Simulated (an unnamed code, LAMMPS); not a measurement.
## Liquid ethylene glycol at 300 K (170 atoms): a reference run and its variants

Density of this cell: 1.11 g/cm³. The cell holds 170 atoms: 34 O, 34 C and 102 H. Its edges and angles: a = 11.643 Å, b = 11.643 Å, c = 11.643 Å, α = 90.0°, β = 90.0°, γ = 90.0°. 17 ethylene glycol placed at random, at 1.11 g/cm³; overlaps pushed apart, then 10 ps at 450 K with MMFF94 bonds, angles, torsions, charges and radii (Halgren, J. Comput. Chem. 17, 490 (1996)) in harmonic and 12-6 forms. Snapshot after 20 ps at 300 K and fixed volume.

Geometry: as built.

Reference run: Kohn-Sham DFT, PBE+D4, PAW (set soft_2), plane waves (unnamed code), cutoff 420 eV, Γ point, fixed occupations.

* r.m.s. force component: 0.8647 eV/Å
* pressure: 1.789 GPa
* gap (highest filled to lowest empty level): 4.278 eV
* SCF cycles: 10
* time: 56 s on 4 threads of Arm Neoverse N1, shared host

Q: Estimate how much each variant changes the results, and its time and memory.
- functional LDA (no dispersion)
- k-mesh 2×2×2
- functional PBE0+D4
- r2SCAN+rVV10 (500 eV)
- cutoff 350 eV
- support functions medium
- own harder PAW set (930 eV)
- functional r2SCAN+D4 (500 eV)
- scf.initial_density.chi_scale = 0.1, scf.occupations.method = "methfessel_paxton" and scf.occupations.width = 0.01

Differences are against the plane-wave reference (Kohn-Sham DFT, PBE+D4, PAW (set soft_2), plane waves), whose r.m.s. force component is 0.865 eV/Å. Energies are set beside the reference only for runs with its functional, potentials and electron count. The program adds a Pulay correction for the finite basis to its stress, so pressure follows the cutoff otherwise than in a code without one. Times are for 4 threads of Arm Neoverse N1, shared host. The reference's time includes ELF and grids, which some other runs skip.

```tsv
run	Δ force, r.m.s. (meV/Å)	share of r.m.s. force (%)	Δ energy (meV/atom)	Δ pressure (GPa)	Δ gap (eV)	cycles	time	host memory (GiB)
reference	-	-	-	-	-	10	56 s	2.0
functional LDA (no dispersion)	298	34.5	-	-2.11	-0.258	10	44 s	1.8
k-mesh 2×2×2	0.791	0.0915	0.179	-0.0015	6.0e-4	10	7.3 min	6.3
functional PBE0+D4	278	32.1	-	-2.75	2.43	17	12 min	4.8
r2SCAN+rVV10 (500 eV)	167	19.3	-	-1.94	0.473	10	4.5 min	5.2
cutoff 350 eV	22.1	2.55	28.0	0.130	-0.0043	10	43 s	1.6
support functions medium	9.58	1.11	-4.50	-0.0542	4.0e-4	12	4.9 min	3.7
own harder PAW set (930 eV)	12.4	1.43	-	0.0017	0.0032	12	2.7 min	6.1
functional r2SCAN+D4 (500 eV)	187	21.6	-	-1.96	0.597	10	2 min	4.4
scf.initial_density.chi_scale = 0.1, scf.occupations.method = "methfessel_paxton" and scf.occupations.width = 0.01	0.009	0.001	0	0	0	12	61 s	2.0
```

Among the changes of functional, dispersion, potentials or spin set against this reference, functional LDA (no dispersion) moves the forces most, by 298 meV/Å r.m.s. (34 %). Among numerical settings the force difference runs from 0.009 meV/Å (scf.initial_density.chi_scale = 0.1, scf.occupations.method = "methfessel_paxton" and scf.occupations.width = 0.01) to 22 meV/Å (cutoff 350 eV). At 170 atoms the run with support functions medium takes roughly 5.3 times the time of plane waves (whose run also made extra analyses, so the like-for-like ratio is larger), in 12 SCF cycles against 10. In energy the support functions at preset levels lie below plane waves at 420 eV. Their grid holds more waves than that cutoff, so part of the difference is likely the reference's own basis error. The gap changes by +2.43 eV with PBE0 (besides, the parameters of the dispersion term change with the functional). 

[Logs are printed without paths, hosts, clocks, repeated set-up lines and the standing remarks that a program may print on its own settings, such as how far it seeks lower states.]

[Hosts, paths, dates, database ids (printed as entryN), source tags and the programs' standing remarks are cut or masked in the printed files.]

[The MMFF94 radii named for the starting cell were scaled by 0.96; in molecules described by MMFF94, hydrogen bound to N, O or S took a small fixed 12-6 site in their place.]
